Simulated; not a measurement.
System: ZrO2 (P2_1/c).

```xyz
12
Lattice="5.1487 0.0000 0.0000 0.0000 5.2023 0.0000 -0.8478 0.0000 5.2552" Properties=species:S:1:pos:R:3 pbc="T T T"
Zr    1.2449    0.2065    1.0983
Zr    3.4799    2.8077    1.5293
Zr    3.0560    4.9958    4.1568
Zr    0.8210    2.3946    3.7259
O     1.9055    3.9324    2.5183
O     2.8193    1.3313    0.1093
O     2.3954    1.2699    2.7369
O     1.4816    3.8710    5.1459
O     0.0637    1.7246    1.8199
O     4.6611    4.3257    0.8077
O     4.2372    3.4777    3.4353
O    -0.3601    0.8766    4.4474
```

The cell and positions come from the Crystallography Open Database and are kept as given unless a step says otherwise.

Gaps computed with an electronic-structure code without a self-energy: LDA 3.55 eV and HSE06+SOC 5.22 eV.

Question: What gap should G0W0 on LDA give (4×4×4 mesh, 1916 empty bands, screening to 330 eV, hard PAW files)?

About 5.36 eV: on its mesh the run moves the gap from 3.56 eV by +1.81 eV. Bands and cutoff are finite, so the gap is not at the basis limit. The miss can reach some tenths of an eV and take either sign; the mesh is an error of its own. The many-body steps are scalar-relativistic: spin-orbit coupling is not in them.

Wall times in the study that this comes from, which may hold more runs than are used here (ZrO2, 12 atoms), all on 1 × NVIDIA GB200 with 32 threads of Arm Neoverse V2, shared host:

| run | level | k-mesh | cutoff | empty bands | screening cutoff | frequencies | wall time |
| --- | --- | --- | --- | --- | --- | --- | --- |
| SCF and bands | LDA | 4×4×4 | 420 eV | – | – | – | 1.9 s |
| G0W0 | LDA | 4×4×4 | 930 eV | 473 | 130 eV | contour deformation | 38 s |
| G0W0 | LDA | 4×4×4 | 930 eV | 972 | 210 eV | contour deformation | 100 s |
| G0W0 | LDA | 4×4×4 | 930 eV | 1916 | 330 eV | contour deformation | 5 min |
| G0W0 | LDA | 6×6×6 | 930 eV | 473 | 130 eV | contour deformation | 5.5 min |
| SCF and bands | HSE06 | 4×4×4 | 420 eV | – | – | – | 9.4 s |
| G0W0 | HSE06 | 4×4×4 | 930 eV | 972 | 210 eV | contour deformation | 6.4 min |
| SCF and bands | LDA, spin-orbit | 4×4×4 | 420 eV | – | – | – | 2 s |
| SCF and bands | HSE06, spin-orbit | 4×4×4 | 420 eV | – | – | – | 40 s |
| G0W0 | PBE0 | 4×4×4 | 930 eV | 972 | 210 eV | contour deformation | 6.4 min |

[Paths, hosts, dates, memory and timing lines, banners, echoed tables and standing remarks are left out of the program output.]

[Logs are printed without paths, hosts, clocks, repeated set-up lines and the standing remarks that a program may print on its own settings, such as how far it seeks lower states.]

[Runs of the session that timed out or met a known fault of the program may be left out.]

[Cells called generated may have been cut or substituted from an entry of the Crystallography Open Database or the Materials Project.]

[Hosts, paths, dates, database ids (printed as entryN), source tags and the programs' standing remarks are cut or masked in the printed files.]
